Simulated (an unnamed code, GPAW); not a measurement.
# Optical response of a layer of TiI2 (model structure)

Aim: how much light one layer of TiI2 (model structure) absorbs, and at which energies. The structure is a model built here, which may or may not match a known phase. The cell is first relaxed with the unnamed code.

Method: DFT, PBE, plane-wave PAW (GPAW data sets), scalar-relativistic, RPA, optical limit, in GPAW 26.7.0.

## 1. The structure

The cell holds 3 atoms: 2 I and 1 Ti. Cell: a = 3.939 Å, b = 3.939 Å, c = 30.847 Å, α = 90.0°, β = 90.0°, γ = 120.0°. All Br replaced by I in a single layer of TiBr2. Vacuum lies along c. The height across the vacuum is the one that the program set for its solve, not the one typed.

Coordinates:

```cif
data_structure
_symmetry_space_group_name_H-M 'P 1'
_symmetry_Int_Tables_number 1
_cell_length_a 3.9393
_cell_length_b 3.9393
_cell_length_c 30.8471
_cell_angle_alpha 90.000
_cell_angle_beta 90.000
_cell_angle_gamma 120.000
_cell_volume 414.55
loop_
_atom_site_label
_atom_site_type_symbol
_atom_site_fract_x
_atom_site_fract_y
_atom_site_fract_z
_atom_site_occupancy
I1 I 0.00000 0.00000 0.36907 1
I2 I 0.66667 0.33333 0.25485 1
Ti3 Ti 0.33333 0.66667 0.31196 1
```

## 2. Relaxation

Spectra hang on bond lengths, so the cell is first brought to its minimum.

This step: DFT, PBE, plane-wave PAW, default files, scalar-relativistic, relaxation (unnamed code).

The input, input.yaml:

```yaml
crystal:
  lattice:
    - [3.9392795002, 0.0, 0.0]
    - [-1.9696397501, 3.4115161198, 0.0]
    - [0.0, 0.0, 19.246]
  atoms:
    - { symbol: I, position: [0.0, 0.0, 0.59153936] }
    - { symbol: I, position: [0.6666666667, 0.3333333333, 0.40846064] }
    - { symbol: Ti, position: [0.3333333333, 0.6666666667, 0.5] }
  periodic: [true, true, false]
kpoints:
  mp_grid: { grid: [7, 7, 1] }
scf:
  occupations: { method: fermi_dirac, width: 0.05 }
hamiltonian:
  xc: pbe
output:
  forces: true
  stress: true
relax:
  f_tol: 0.02
  max_steps: 50
  cell: {}
```

On the command line:

```sh
> dft run input.yaml --threads 1 --pin off --max-ram 4096MiB --backend cpu --events-out ev --progress --plain --runs-dir out
```

Numbers of over 12 decimals in the logs are rounded to 6 here.

Output:

```text
Warning: crystal.periodic: the lattice vector that does not repeat stood 0.000° off the slab's normal, 19.246 Å along it as the deck builds it. The run solves the slab on a vector along the normal, 30.847 Å long, with every atom where it was (on the deck's vector they left 15.72 Å outside them, and the widest stretch free of ions among them is 1.76 Å). A fractional position that the run reports is one of the run's ce [...]
crystal.periodic: the lattice vector that does not repeat stood 0.000° off the slab's normal, 19.246 Å along it as the deck builds it. The run solves the slab on a vector along the normal, 30.847 Å long, with every atom where it was (on the deck's vector they left 15.72 Å outside them, and the widest stretch free of ions among them is 1.76 Å). A fractional position that the run reports is one of the run's cell, which [...]
Engine: dft, aarch64-unknown-linux-gnu
Pseudopotentials: kind: paw
Pseudopotential: I, paw, valence charge 17, recommended cutoff 420 eV (normal), I.paw
Pseudopotential: Ti, paw, valence charge 12, recommended cutoff 420 eV (normal), Ti.paw
Functional definition: PBE
  parameter kappa = 0.804
  parameter beta = 0.066725
  exchange = pbe_x(kappa = kappa, mu = beta*pi^2/3)
  correlation = pbe_c(beta = beta)
Crystal: 3 atoms, lattice volume = 414.551 Å³
Basis set: ecut = 420 eV, 8203 PW (Γ), exchange–correlation on 54×54×432 points (8 copies of the dense FFT grid, shifted against one another)
Bands: 28, of which v1, the nominal top of the filled ones, is band 23 counted from 1 (22 counted from 0)
Symmetry: 12 space group operations
Space group: P-3m1 (ITA 164), of the structure as read, at distance tolerance 7.5e-5 Å
k-points: 8 of 49
Non-local potential: I, projectors of the file, l = 0: 2, l = 1: 2, l = 2: 2, l = 3: 2
Non-local potential: Ti, projectors of the file, l = 0: 3, l = 1: 2, l = 2: 3, l = 3: 1
PAW form: soft (Blöchl's): semilocal exchange-correlation on the pseudo side does not see the compensation charge
PAW one-centre angular grid: I, 590 points (default); XC on 64 Gauss nodes
PAW one-centre angular grid: Ti, 590 points (default); XC on 64 Gauss nodes
Initial density: superposition of atomic densities (neutral atoms: chi_scale 0, normalization atom), corrected by the library's trained network
Initial wavefunctions: pseudopotential atomic-orbital guess
Functional: x = pbe(κ = 0.804, μ = 0.219515), c = pbe(β = 0.066725)
SCF iter   1: F=—  HF=-17527.300267 eV  |F-HF|=—  |Δ(HF+E_count)|=         —  Δρ=1.53e-3  dr2=4.10e-2  ethr=1.77e-3  ⟨swp⟩=14.2  Hψ=1494  notcnv=0
preconditioner: auto → LDOS  [metal: Δε(μ)=0.117 eV  Ē_g=7.353 eV  σ=0.050 eV  W_gap=0.47  n_scr=48 (ndim 8)  ℏωp=7.7 eV  f_vac=0.756  D(μ)=2.64/eV (n_scr^D=10)  β→1.0]
SCF iter   2: F=—  HF=-17527.297056 eV  |F-HF|=—  |Δ(HF+E_count)|=   3.21e-3  Δρ=1.31e-3  dr2=2.16e-2  ethr=8.91e-5  ⟨swp⟩=5.1  Hψ=647  notcnv=0
SCF iter   3: F=—  HF=-17527.292401 eV  |F-HF|=—  |Δ(HF+E_count)|=   4.65e-3  Δρ=4.25e-4  dr2=1.50e-3  ethr=4.69e-5  ⟨swp⟩=3.0  Hψ=486  notcnv=0
SCF iter   4: F=—  HF=-17527.292104 eV  |F-HF|=—  |Δ(HF+E_count)|=   2.97e-4  Δρ=9.08e-5  dr2=4.32e-5  ethr=3.26e-6  ⟨swp⟩=3.5  Hψ=533  notcnv=0
SCF iter   5: F=—  HF=-17527.292203 eV  |F-HF|=—  |Δ(HF+E_count)|=   9.86e-5  Δρ=3.33e-5  dr2=6.21e-6  ethr=9.39e-8  ⟨swp⟩=2.9  Hψ=334  notcnv=0
SCF iter   6: F=—  HF=-17527.292207 eV  |F-HF|=—  |Δ(HF+E_count)|=   3.97e-6  Δρ=1.15e-5  dr2=3.94e-7  ethr=1.35e-8  ⟨swp⟩=2.8  Hψ=334  notcnv=0
SCF iter   7: F=-17527.292207 eV  HF=-17527.292207 eV  |F-HF|=5.46e-8  |Δ(HF+E_count)|=   2.51e-7  Δρ=3.03e-6  dr2=2.14e-8  ethr=2.17e-10  ⟨swp⟩=7.5  Hψ=1032  notcnv=0
SCF 1 converged in 7 iterations: F = -17527.292207 eV  dr2 = 2.14e-8
  greatest PAW one-centre occupation: 0.999 electrons in one spin orbital (limit 2), on the I atom at site 1 (counted from 0), in its partial waves of l = 2
relax step   1: F+E_penalty+E_count = -17527.29220726 eV  Δ(F+E_penalty+E_count) = +0.000e0 eV  max|allowed force component| = 2.176e-1 eV/Å  Δτ_max = 0.0000 Å  P = -1.401 N/m  Ω = 414.551 Å³  fix = [c, alpha, beta]  reactions: c +0.000 N/m  (7 SCF iters, dr2 threshold 1.00e-7 eV, accepted)
Crystal: 3 atoms, lattice volume = 405.671 Å³
Basis set: ecut = 420 eV, 8035 PW (Γ), exchange–correlation on 54×54×432 points (8 copies of the dense FFT grid, shifted against one another)
Initial density: handed on by an earlier stage of this run
Initial wavefunctions: those handed on with the density
iter 1 solved again at ethr=8.59e-5 eV; its pass at ethr=3.10e-3 eV (dr2=3.95e-2 eV) is discarded
SCF iter   1: F=—  HF=-17527.316687 eV  |F-HF|=—  |Δ(HF+E_count)|=         —  Δρ=1.86e-3  dr2=4.00e-2  ethr=8.59e-5  ⟨swp⟩=2.1  Hψ=1578  notcnv=0
preconditioner: auto → LDOS  [metal: Δε(μ)=0.108 eV  Ē_g=7.496 eV  σ=0.050 eV  W_gap=0.43  n_scr=36 (ndim 8)  ℏωp=7.8 eV  f_vac=0.760  D(μ)=2.45/eV (n_scr^D=10)  β→1.0]
SCF iter   2: F=—  HF=-17527.312595 eV  |F-HF|=—  |Δ(HF+E_count)|=   4.09e-3  Δρ=1.09e-3  dr2=9.30e-3  ethr=8.59e-5  ⟨swp⟩=3.2  Hψ=398  notcnv=0
SCF iter   3: F=—  HF=-17527.311001 eV  |F-HF|=—  |Δ(HF+E_count)|=   1.59e-3  Δρ=4.28e-4  dr2=1.87e-3  ethr=2.02e-5  ⟨swp⟩=3.0  Hψ=519  notcnv=0
SCF iter   4: F=—  HF=-17527.310711 eV  |F-HF|=—  |Δ(HF+E_count)|=   2.91e-4  Δρ=1.36e-4  dr2=1.46e-4  ethr=4.06e-6  ⟨swp⟩=3.8  Hψ=494  notcnv=0
SCF iter   5: F=—  HF=-17527.310789 eV  |F-HF|=—  |Δ(HF+E_count)|=   7.83e-5  Δρ=5.73e-5  dr2=1.15e-5  ethr=3.18e-7  ⟨swp⟩=2.6  Hψ=270  notcnv=0
SCF iter   6: F=—  HF=-17527.310793 eV  |F-HF|=—  |Δ(HF+E_count)|=   4.45e-6  Δρ=1.13e-5  dr2=3.88e-7  ethr=2.51e-8  ⟨swp⟩=2.9  Hψ=359  notcnv=0
SCF iter   7: F=-17527.310794 eV  HF=-17527.310794 eV  |F-HF|=8.01e-8  |Δ(HF+E_count)|=   5.79e-7  Δρ=3.04e-6  dr2=2.18e-8  ethr=6.52e-10  ⟨swp⟩=7.0  Hψ=943  notcnv=0
SCF 2 converged in 7 iterations: F = -17527.310794 eV  dr2 = 2.18e-8
relax step   2: F+E_penalty+E_count = -17527.31079398 eV  Δ(F+E_penalty+E_count) = -1.859e-2 eV  max|allowed force component| = 1.532e-1 eV/Å  Δτ_max = 0.0428 Å  P = -0.245 N/m  Ω = 405.671 Å³  energy of the carried Pulay correction = +2.112e-4 eV  fix = [c, alpha, beta]  reactions: c -0.000 N/m  (7 SCF iters, dr2 threshold 3.00e-7 eV, accepted)
Crystal: 3 atoms, lattice volume = 398.818 Å³
Basis set: ecut = 420 eV, 7879 PW (Γ), exchange–correlation on 54×54×432 points (8 copies of the dense FFT grid, shifted against one another)
iter 1 solved again at ethr=2.64e-6 eV; its pass at ethr=3.10e-3 eV (dr2=1.21e-3 eV) is discarded
SCF iter   1: F=—  HF=-17527.319953 eV  |F-HF|=—  |Δ(HF+E_count)|=         —  Δρ=8.71e-4  dr2=1.34e-3  ethr=2.64e-6  ⟨swp⟩=3.1  Hψ=1778  notcnv=0
preconditioner: auto → LDOS  [insulator: Δε(μ)=0.154 eV  Ē_g=7.563 eV  σ=0.050 eV  W_gap=0.53  n_scr=36 (ndim 8)  ℏωp=7.9 eV  f_vac=0.757  D(μ)=2.21/eV (n_scr^D=8)  ε∞_Penn≈2.1  β→1.0]
SCF iter   2: F=—  HF=-17527.319920 eV  |F-HF|=—  |Δ(HF+E_count)|=   3.34e-5  Δρ=1.47e-4  dr2=2.45e-4  ethr=2.64e-6  ⟨swp⟩=2.5  Hψ=333  notcnv=0
SCF iter   3: F=—  HF=-17527.320023 eV  |F-HF|=—  |Δ(HF+E_count)|=   1.03e-4  Δρ=1.31e-4  dr2=1.55e-4  ethr=5.32e-7  ⟨swp⟩=3.0  Hψ=454  notcnv=0
SCF iter   4: F=—  HF=-17527.319986 eV  |F-HF|=—  |Δ(HF+E_count)|=   3.70e-5  Δρ=3.29e-5  dr2=6.05e-6  ethr=3.37e-7  ⟨swp⟩=3.0  Hψ=448  notcnv=0
SCF iter   5: F=—  HF=-17527.319989 eV  |F-HF|=—  |Δ(HF+E_count)|=   2.52e-6  Δρ=1.11e-5  dr2=5.86e-7  ethr=1.32e-8  ⟨swp⟩=3.1  Hψ=485  notcnv=0
SCF iter   6: F=-17527.319989 eV  HF=-17527.319989 eV  |F-HF|=5.33e-8  |Δ(HF+E_count)|=   5.88e-7  Δρ=2.33e-6  dr2=2.04e-8  ethr=6.52e-10  ⟨swp⟩=7.2  Hψ=930  notcnv=0
SCF 3 converged in 6 iterations: F = -17527.319989 eV  dr2 = 2.04e-8
relax step   3: F+E_penalty+E_count = -17527.31998938 eV  Δ(F+E_penalty+E_count) = -9.195e-3 eV  max|allowed force component| = 3.026e-2 eV/Å  Δτ_max = 0.0338 Å  P = -0.160 N/m  Ω = 398.818 Å³  energy of the carried Pulay correction = +3.773e-4 eV  fix = [c, alpha, beta]  reactions: c -0.000 N/m  (6 SCF iters, dr2 threshold 3.00e-7 eV, accepted)
[...]
relax step   4: F+E_penalty+E_count = -17527.32112534 eV  Δ(F+E_penalty+E_count) = -1.136e-3 eV  max|allowed force component| = 1.290e-4 eV/Å  Δτ_max = 0.0119 Å  P = -0.043 N/m  Ω = 395.476 Å³  energy of the carried Pulay correction = +4.594e-4 eV  fix = [c, alpha, beta]  reactions: c -0.000 N/m  (6 SCF iters, dr2 threshold 5.72e-8 eV, accepted)
Initial wavefunctions: pseudopotential atomic-orbital guess (no wavefunctions were taken with the density)
iter 1 solved again at ethr=2.10e-7 eV; its pass at ethr=3.10e-3 eV (dr2=9.67e-5 eV) is discarded
SCF iter   1: F=—  HF=-17527.320540 eV  |F-HF|=—  |Δ(HF+E_count)|=         —  Δρ=1.91e-5  dr2=2.31e-7  ethr=2.10e-7  ⟨swp⟩=6.0  Hψ=2384  notcnv=0
preconditioner: auto → LDOS  [insulator: Δε(μ)=0.147 eV  Ē_g=7.552 eV  σ=0.050 eV  W_gap=0.52  n_scr=36 (ndim 8)  ℏωp=7.9 eV  f_vac=0.756  D(μ)=2.18/eV (n_scr^D=8)  ε∞_Penn≈2.1  β→1.0]
SCF iter   2: F=—  HF=-17527.320613 eV  |F-HF|=—  |Δ(HF+E_count)|=   7.28e-5  Δρ=6.90e-6  dr2=1.45e-7  ethr=5.03e-10  ⟨swp⟩=4.1  Hψ=556  notcnv=0
SCF iter   3: F=—  HF=-17527.320613 eV  |F-HF|=—  |Δ(HF+E_count)|=   8.43e-8  Δρ=2.10e-6  dr2=9.41e-9  ethr=3.16e-10  ⟨swp⟩=2.9  Hψ=425  notcnv=0
SCF iter   4: F=—  HF=-17527.320613 eV  |F-HF|=—  |Δ(HF+E_count)|=   2.62e-8  Δρ=6.47e-7  dr2=1.88e-9  ethr=2.05e-11  ⟨swp⟩=3.0  Hψ=511  notcnv=0
SCF iter   5: F=—  HF=-17527.320613 eV  |F-HF|=—  |Δ(HF+E_count)|=   8.54e-9  Δρ=2.87e-7  dr2=3.34e-10  ethr=4.10e-12  ⟨swp⟩=3.4  Hψ=480  notcnv=0
SCF iter   6: F=—  HF=-17527.320613 eV  |F-HF|=—  |Δ(HF+E_count)|=   1.43e-9  Δρ=8.90e-8  dr2=4.93e-11  ethr=1.00e-12  ⟨swp⟩=3.9  Hψ=486  notcnv=0
SCF iter   7: F=-17527.320613 eV  HF=-17527.320613 eV  |F-HF|=2.91e-11  |Δ(HF+E_count)|=   1.03e-9  Δρ=2.37e-8  dr2=2.25e-12  ethr=1.00e-12  ⟨swp⟩=9.0  Hψ=1288  notcnv=0
SCF 5 converged in 7 iterations: F = -17527.320613 eV  dr2 = 2.25e-12
relax step   5: F+E_penalty+E_count = -17527.32061279 eV  Δ(F+E_penalty+E_count) = +5.126e-4 eV  max|allowed force component| = 2.322e-4 eV/Å  Δτ_max = 0.0000 Å  P = -0.041 N/m  Ω = 395.476 Å³  fix = [c, alpha, beta]  reactions: c -0.000 N/m  stress off target by 4.08e-2 N/m on what of the cell is left free  SCF on the basis re-selected at this cell (its energy is not comparable with the rows above)  (7 SCF iters)
basis re-selected at this cell: Δ(F+E_penalty+E_count) = +5.126e-4 eV, ΔP = +0.003 N/m vs the last step (what re-selecting the basis moved, of the pressure what is left beyond the Pulay correction that the steps carried, after the strain that the cell walked since its last selection, with what the two solves' SCF thresholds leave and, on support functions, any second-order correction that the steps lacked; it is no m [...]
SCF converged after 7 iterations
Free energy (F): -17527.320613 eV
Harris-Foulkes:  -17527.320613 eV  (|F-HF|=2.91e-11)
Internal energy: -17527.301399 eV  (E = F + TS)
E sigma→0 (E₀):  -17527.311006 eV
Entropy (-TS):   -0.019214 eV (-6.405 meV/atom)
Fermi energy:    -3.523264 eV
--- Per-component energies (eV) ---
  E_band       = -1521.042579
  E_kinetic    = 649.904595
  E_local      = -92233.649104  (includes V_loc(G=0)·N_el)
  E_nonlocal   = -170.349354
  E_hartree    = 45808.814644
  E_xc         = -352.953016
  E_vxc        = -378.399752  (∫ρ·V_xc dr)
  E_paw        = -10681.668399  (= ΣΔE_a)
  E_vpaw       = -1006.178374  (= ΣTr[D̂ρ^β])
  E_aug_tail   = 0.000108  (compensation charges beyond the density's cutoff)
  E_ewald      = 39452.599126
  E_smearing   = -0.019214  (= −TS)
  E_closure    = 0.000000  (closes the sum)
  Σ components = -17527.320613   (vs F -17527.320613, Δ=0.00e0)
--- Forces (eV/Å), atoms counted from 1 ---
  atom   1  I      0.00000000     0.00000000     0.00023224
  atom   2  I     -0.00000000    -0.00000000    -0.00023224
  atom   3  Ti     0.00000000    -0.00000000     0.00000000
  max |Σ_I F_I| component: 5.78e-19 eV/Å
--- 2D stress c σ (N/m, compression-positive) ---
       -0.040755      -0.000000      -0.000000
       -0.000000      -0.040755       0.000000
       -0.000000       0.000000      -0.000000
  P = ½ c Tr σ = -0.0408 N/m
--- Relaxed structure (4 steps of the walk, 4 accepted, 1 SCFs on fresh bases) ---
  F+E_penalty+E_count = -17527.32061279 eV   max|allowed force component| = 2.322e-4 eV/Å   (the final SCF, on the basis selected at the relaxed cell)
  cell:  # Å, volume = 395.4761 Å³
    - [3.847582, 0, 0]
    - [-1.923791, 3.332104, 0]
    - [0, 0, 30.84706609024]
  atoms:
    - { symbol: I, position: [0, 0, 0.369164] }
    - { symbol: I, position: [0.666667, 0.333333, 0.254753] }
    - { symbol: Ti, position: [0.333333, 0.666667, 0.311958] }
```

Run time: 30 s. Hardware: 1 thread of Arm Neoverse V1, shared host; peak memory 0.57 GiB.

With the open boundary the program solves in a cell lengthened to 30.8 Å along the normal; volumes below are of that cell.

The steps of the relaxation:

```
step  energy less that of the first step (eV)  largest force component (eV/Å)  volume (Å³)
   1                                   0.0000                          0.2176       414.55
   2                                  -0.0186                          0.1532       405.67
   3                                  -0.0278                          0.0303       398.82
   4                                  -0.0289                          0.0001       395.48
  5*                                  -0.0284                          0.0002       395.48
```

Relaxation steps marked * repeat the geometry before them on a plane-wave basis chosen anew for their cell, so energy and pressure can jump there.

Forces are held to the 12 operations that the run works with; a distortion that breaks them can't arise in this run.

```
cell as run  before  after  change
      a (Å)   3.939  3.848  -2.3 %
      b (Å)   3.939  3.848  -2.3 %
```

Final coordinates:

```xyz
3
Lattice="3.8476 0.0000 0.0000 -1.9238 3.3321 0.0000 0.0000 0.0000 30.8471" Properties=species:S:1:pos:R:3
I     0.0000    0.0000   11.3876
I     1.9238    1.1107    7.8584
Ti    0.0000    2.2214    9.6230
```

The relaxation ends with a largest force component of 2.3e-4 eV/Å.

(Part 1 of 2 ends here.)

[Machine, clock and banner lines and Python warnings are left out of the logs.]

[Logs are printed without paths, hosts, clocks, repeated set-up lines and the standing remarks that a program may print on its own settings, such as how far it seeks lower states.]

[Hosts, paths, dates, database ids (printed as entryN), source tags and the programs' standing remarks are cut or masked in the printed files.]
